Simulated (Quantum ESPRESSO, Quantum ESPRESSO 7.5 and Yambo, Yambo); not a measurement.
# CsI (Pm-3m): Bethe-Salpeter spectra with Yambo

Wanted: excitons and ε₂ of CsI (Pm-3m), with cost.

Method: PBE and many-body steps on it, plane waves, in Quantum ESPRESSO 7.5 and Yambo 5.3.0.

This is a report of a sequence of runs, with most program output left out.

## 1. Starting point

It takes space group Pm-3m (No. 221, cubic). The conventional cell has a = 4.567 Å, b = 4.567 Å, c = 4.567 Å, α = 90.00°, β = 90.00°, γ = 90.00°. Nearest to Cs lie 8 I at 3.95 Å. Nearest to I lie 8 Cs at 3.95 Å. Farther neighbours and most contacts between anions are not listed.

The cell and positions come from the Crystallography Open Database and are kept as given unless a step says otherwise. Spin-orbit coupling is left out unless a step names it.

## 2. Empty states on the mesh, 4×4×4 mesh, 157 bands

This step: Quantum ESPRESSO 7.5; DFT, PBE, plane waves, norm-conserving pseudopotentials.

The sums over transitions need many empty states on a uniform mesh; this step solves for them.

pw.in reads:

```
&control
  calculation = 'nscf'
  prefix = 'x'
  outdir = 'o'
  pseudo_dir = 'pseudo'
/
&system
  ibrav = 0
  nat = 2
  ntyp = 2
  ecutwfc = 76.0
  nbnd = 157
  force_symmorphic = .true.
/
&electrons
  conv_thr = 1e-9
  electron_maxstep = 80
  diago_full_acc = .true.
  diago_thr_init = 5e-6
/
ATOMIC_SPECIES
  Cs 132.91 Cs.upf
  I 126.9 I.upf
CELL_PARAMETERS angstrom
  4.5667000000 0.0000000000 0.0000000000
  0.0000000000 4.5667000000 0.0000000000
  0.0000000000 0.0000000000 4.5667000000
ATOMIC_POSITIONS crystal
  Cs 0.0000000000 0.0000000000 0.0000000000
  I 0.5000000000 0.5000000000 0.5000000000
K_POINTS automatic
  4 4 4 0 0 0
```

Command:

```
OMP_NUM_THREADS=1 mpirun -n 4 pw.x -nk 4 -in pw.in > pw.out
```

Run time: 37 s. Hardware: 4 MPI ranks of Arm Neoverse V1, shared host; peak memory 0.6 GiB; 2.5 min of CPU time.

This step gave:

| Property | Result |
| --- | --- |
| gap | 3.887 eV |
| k of the valence top | 0, -0.5, -0.5 |
| k of the conduction bottom | 0, 0, 0 |
| least direct gap | 3.973 eV |
| k points computed | 10 |
| lowest point of the top converged band, above the valence top | 62.4554 eV |

On this mesh the gap is 3.887 eV.

The density comes from a self-consistent run that is not shown.

## 3. Conversion and set-up

This step: Yambo 5.3.0; conversion and set-up on PBE, plane waves, norm-conserving pseudopotentials.

The states are converted to the many-body program's format and the q mesh is built.

Command:

```
(cd o/x.save; p2y > p2y.log; mv SAVE ../..); yambo > setup.log
```

## 4. Screening and self-energy, 4×4×4 mesh, 157 bands, screening to 149.7 eV

G0W0 replaces the xc potential by the self-energy, built once from these orbitals. Only a window of levels is corrected, while the sums run over the empty bands that the input names.

This step: G0W0 on PBE, plane waves, norm-conserving pseudopotentials.

gw1.in reads:

```
HF_and_locXC
gw0
dyson
ppa
em1d
rim_cut
RandQpts= 1000000
RandGvec= 1 RL
EXXRLvcs= 76 Ry
VXCRLvcs= 304 Ry
Chimod= "HARTREE"
% BndsRnXp
 1 | 157 |
%
NGsBlkXp= 11 Ry
% LongDrXp
 1 | 1 | 1 |
%
% GbndRnge
 1 | 157 |
%
DysSolver= "n"
ExtendOut
PPAPntXp= 27.21138 eV
% QPkrange
 6 | 6 | 16 | 19 |
 1 | 1 | 16 | 19 |
%
```

Command:

```
OMP_NUM_THREADS=1 mpirun -n 4 yambo -F gw1.in -J gw1 -C gw1 > gw1.log
```

Numbers from this step:

```
G0W0 gap on the points computed              : 5.649 eV
starting gap on the mesh                     : 3.887 eV
k of the valence top                         : 0, -0.5, -0.5
k of the conduction bottom                   : 0, 0, 0
least direct G0W0 gap on the computed points : 5.750 eV
```

The gap on the mesh goes from 3.89 eV to 5.65 eV, a correction of +1.76 eV.

The gap opens by 1.762 eV; the next steps shift the empty bands rigidly by 1.777 eV, the correction at the start's least direct gap. The exciton steps add spin-orbit coupling, which this shift does not hold.

## 5. Empty states on the mesh, 4×4×4 mesh, 70 bands

This step: Quantum ESPRESSO 7.5; DFT, PBE with spin-orbit coupling, plane waves, norm-conserving pseudopotentials.

Changes to pw.in since step 2:

```diff
@@ -11,4 +11,6 @@
   ecutwfc = 76.0
-  nbnd = 157
+  nbnd = 70
   force_symmorphic = .true.
+  noncolin = .true.
+  lspinorb = .true.
 /
```

Command:

```
OMP_NUM_THREADS=1 mpirun -n 4 pw.x -nk 4 -in pw.in > pw.out
```

Elapsed: 37 s, on 4 MPI ranks; peak memory 0.63 GiB; 2.4 min of CPU time.

This step gave:

| Property | Result |
| --- | --- |
| gap | 3.640 eV |
| k of the valence top | 0, 0, 0 |
| k of the conduction bottom | 0, 0, 0 |
| least direct gap | 3.640 eV |
| k points computed | 10 |
| lowest point of the top converged band, above the valence top | 16.52 eV |

On this mesh the gap is 3.640 eV.

The density comes from a self-consistent run that is not shown, made with spin-orbit coupling and fully relativistic files.

## 6. Conversion and set-up

This step: Yambo 5.3.0; conversion and set-up on PBE with spin-orbit coupling, plane waves, norm-conserving pseudopotentials.

Command:

```
(cd o/x.save; p2y > p2y.log; mv SAVE ../..); yambo > setup.log
```

## 7. Excitons

Optical absorption needs the electron-hole interaction, solved here in a basis of vertical transitions on the mesh.

This step: Bethe-Salpeter equation on PBE with a scissors shift with spin-orbit coupling, plane waves, norm-conserving pseudopotentials.

bse3.in reads:

```
optics
bss
bse
em1s
dipoles
rim_cut
RandQpts= 1000000
RandGvec= 1 RL
Chimod= "HARTREE"
BSKmod= "SEX"
BSEmod= "resonant"
BSSmod= "d"
BSENGexx= 20 Ry
BSENGBlk= 4 Ry
% BSEQptR
 1 | 1 |
%
% BSEBands
 23 | 32 |
%
% BEnRange
 0 | 8 | eV
%
% BDmRange
 0.1 | 0.1 | eV
%
BEnSteps= 161
% BLongDir
 1 | 0 | 0 |
%
% BndsRnXs
 11 | 70 |
%
NGsBlkXs= 4 Ry
% LongDrXs
 1 | 1 | 1 |
%
% KfnQP_E
 1.777 | 1.0 | 1.0 |
%
WRbsWF
FFTGvecs= 34 Ry
```

Command:

```
OMP_NUM_THREADS=2 mpirun -n 2 yambo -F bse3.in -J bse3 -C bse3 > bse3.log
```

Numbers from this step:

```yaml
transitions_in_the_window: 1536
direct_gap_of_the_transition_levels: 5.417 eV
lowest_state: 4.719 eV
first_strong_exciton_over_a_fiftieth_of_the_strongest_listed: 4.741 eV
binding_of_the_lowest_state_below_the_direct_gap: 0.6978 eV
coulomb_term_of_one_mesh_cell: 0.7170 eV
```

The binding is 0.97 times the screened Coulomb term of one mesh cell (0.72 eV), so it is not shown settled.

The lowest state lies at 4.719 eV, 0.698 eV under the direct gap.

Lines within 3 meV are set at the lowest of them, and the highest group, which the list may cut short, is left out. Exciton lines, with heights relative to the strongest:

| position (eV) | lines merged | strength, relative |
| --- | --- | --- |
| 4.719 | 5 | 0.0 |
| 4.741 | 3 | 100 |
| 4.981 | 1 | 0.0 |
| 4.990 | 3 | 11 |
| 5.010 | 2 | 0.0 |
| 5.015 | 3 | 0.0 |
| 5.030 | 3 | 49 |
| 5.040 | 1 | 0.0 |

The ε₂ has structure finer than the step of the table below, so its rows give means over 0.25 eV, whole bins alone (the curve runs from 0 to 8 eV). Peaks (eV: height): BSE 4.750: 3.82, 5.650: 7.44, 5.950: 5.20, 6.850: 3.63, 7.250: 3.03; no electron-hole interaction 6.600: 4.63, 7.000: 6.11, 7.300: 6.61, 7.950: 5.28.

Field along x; broadening 0.1 eV; transition window only. Limits: finite bands, cutoff and mesh; exciton not shown settled in the k mesh. The ε₂ by photon energy; means over each step:

| photon energy (eV) | BSE | no electron-hole interaction |
| --- | --- | --- |
| 0.25 | 0.0103 | 0.00677 |
| 0.50 | 0.0113 | 0.00729 |
| 0.75 | 0.0125 | 0.00788 |
| 1.00 | 0.0139 | 0.00854 |
| 1.25 | 0.0155 | 0.00929 |
| 1.50 | 0.0174 | 0.0101 |
| 1.75 | 0.0197 | 0.0111 |
| 2.00 | 0.0225 | 0.0123 |
| 2.25 | 0.0260 | 0.0136 |
| 2.50 | 0.0305 | 0.0152 |
| 2.75 | 0.0363 | 0.0170 |
| 3.00 | 0.0442 | 0.0193 |
| 3.25 | 0.0551 | 0.0221 |
| 3.50 | 0.0714 | 0.0256 |
| 3.75 | 0.0979 | 0.0302 |
| 4.00 | 0.147 | 0.0362 |
| 4.25 | 0.267 | 0.0448 |
| 4.50 | 0.833 | 0.0580 |
| 4.75 | 2.88 | 0.0816 |
| 5.00 | 2.34 | 0.141 |
| 5.25 | 1.64 | 0.491 |
| 5.50 | 4.60 | 0.880 |
| 5.75 | 5.42 | 0.681 |
| 6.00 | 4.33 | 0.657 |
| 6.25 | 2.66 | 1.09 |
| 6.50 | 2.74 | 2.73 |
| 6.75 | 2.84 | 3.53 |
| 7.00 | 2.57 | 4.97 |
| 7.25 | 2.69 | 5.40 |
| 7.50 | 1.44 | 3.72 |
| 7.75 | 1.20 | 3.07 |

## 8. Empty states on the mesh, 6×6×6 mesh, 70 bands

This step: Quantum ESPRESSO 7.5; DFT, PBE with spin-orbit coupling, plane waves, norm-conserving pseudopotentials.

Changes to pw.in since step 5:

```diff
@@ -33,2 +33,2 @@
 K_POINTS automatic
-  4 4 4 0 0 0
+  6 6 6 0 0 0
```

Command:

```
OMP_NUM_THREADS=1 mpirun -n 4 pw.x -nk 4 -in pw.in > pw.out
```

It took 68 s on 4 MPI ranks; peak memory 0.63 GiB.

Numbers from this step:

* gap: 3.640 eV
* k of the valence top: 0, 0, 0
* k of the conduction bottom: 0, 0, 0
* least direct gap: 3.640 eV
* k points computed: 20
* lowest point of the top converged band, above the valence top: 16.51 eV

On this mesh the gap is 3.640 eV.

## 9. Conversion and set-up

This step: Yambo 5.3.0; conversion and set-up on PBE with spin-orbit coupling, plane waves, norm-conserving pseudopotentials.

Command:

```
(cd o/x.save; p2y > p2y.log; mv SAVE ../..); yambo > setup.log
```

## 10. k mesh (6×6×6)

This step: Bethe-Salpeter equation on PBE with a scissors shift with spin-orbit coupling, plane waves, norm-conserving pseudopotentials.

bse5.in, as its differences from bse3.in of step 7:

```diff
@@ -18,3 +18,3 @@
 % BSEBands
- 23 | 32 |
+ 23 | 30 |
 %
```

Command:

```
OMP_NUM_THREADS=2 mpirun -n 2 yambo -F bse5.in -J bse5 -C bse5 > bse5.log
```

Numbers from this step:

```
transitions in the window                                      : 3456
direct gap of the transition levels                            : 5.417 eV
lowest state                                                   : 4.932 eV
first strong exciton (over a fiftieth of the strongest listed) : 4.944 eV
binding of the lowest state below the direct gap               : 0.4850 eV
Coulomb term of one mesh cell                                  : 0.4859 eV
```

The binding is 1.00 times the screened Coulomb term of one mesh cell (0.49 eV), so it is not shown settled.

The lowest state lies at 4.932 eV, 0.485 eV under the direct gap.

The window of bands is narrower than in the first exciton run, so this row is not like for like with it.

The program warns that the window of bands cuts a degenerate level, which breaks the symmetry of states and spectrum.

## 11. Spectrum in a wider window

bse6.in reads:

```
optics
bss
bse
em1s
dipoles
rim_cut
RandQpts= 1000000
RandGvec= 1 RL
Chimod= "HARTREE"
BSKmod= "SEX"
BSEmod= "resonant"
BSSmod= "h"
BSENGexx= 20 Ry
BSENGBlk= 4 Ry
% BSEQptR
 1 | 1 |
%
% BSEBands
 21 | 38 |
%
% BEnRange
 0 | 10 | eV
%
% BDmRange
 0.1 | 0.1 | eV
%
BEnSteps= 101
% BLongDir
 1 | 0 | 0 |
%
% BndsRnXs
 11 | 70 |
%
NGsBlkXs= 4 Ry
% LongDrXs
 1 | 1 | 1 |
%
% KfnQP_E
 1.777 | 1.0 | 1.0 |
%
BSHayTrs= -0.02
FFTGvecs= 34 Ry
```

Command:

```
OMP_NUM_THREADS=2 mpirun -n 2 yambo -F bse6.in -J bse6,bse5_W -C bse6 > bse6.log
```

This step gave:

- transitions in the window: 15552
- direct gap of the transition levels: 5.417 eV

## 12. The runs together

| run | mesh | transitions | broadening (eV) | direct gap (eV) | lowest state (eV) | binding (eV) | mesh cell's term (eV) | tallest peak (eV) | height |
| --- | --- | --- | --- | --- | --- | --- | --- | --- | --- |
| excitons | 4×4×4 | 1536 | 0.1 | 5.417 | 4.719 | 0.698 | 0.717 | 5.65 | 7.44 |
| k mesh (6×6×6) | 6×6×6 | 3456 | 0.1 | 5.417 | 4.932 | 0.485 | 0.486 | 6.10 | 5.07 |
| spectrum in a wider window | 6×6×6 | 15552 | 0.1 | 5.417 | - | - | - | 6.00 | 7.23 |

## 13. Results

- excitons: lowest state 4.719 eV (not settled in the k mesh)
- k mesh (6×6×6): lowest state 4.932 eV (not settled in the k mesh)
- spectrum in a wider window: tallest peak 6.0 eV

In words: On the 4×4×4 mesh the lowest exciton lies at 4.719 eV, 0.698 eV below the direct gap; one cell of the mesh carries a screened Coulomb term of 0.72 eV, so this binding is not shown settled. That state is dark or weak; the first strong one lies at 4.741 eV. Bindings below are those of the lowest state. k mesh (6×6×6), against «excitons (4×4×4)»: the lowest state moves by +0.213 eV (keys changed: BSEBands, the mesh and the band window). Spectrum in a wider window, against «k mesh (6×6×6)»: the tallest peak goes from 6.10 eV to 6.00 eV (keys changed: BSEBands, BSSmod, BEnRange, BSHayTrs, BEnSteps and the band window). Lines within a few meV of each other can be one level split by numerical noise, or distinct levels. Screening is static and electronic alone, and only transitions inside the band window count.

[Paths, hosts, dates, memory and timing lines, banners, echoed tables and standing remarks are left out of the program output.]

[Logs are printed without paths, hosts, clocks, repeated set-up lines and the standing remarks that a program may print on its own settings, such as how far it seeks lower states.]

[Runs of the session that timed out or met a known fault of the program may be left out.]

[Hosts, paths, dates, database ids (printed as entryN), source tags and the programs' standing remarks are cut or masked in the printed files.]
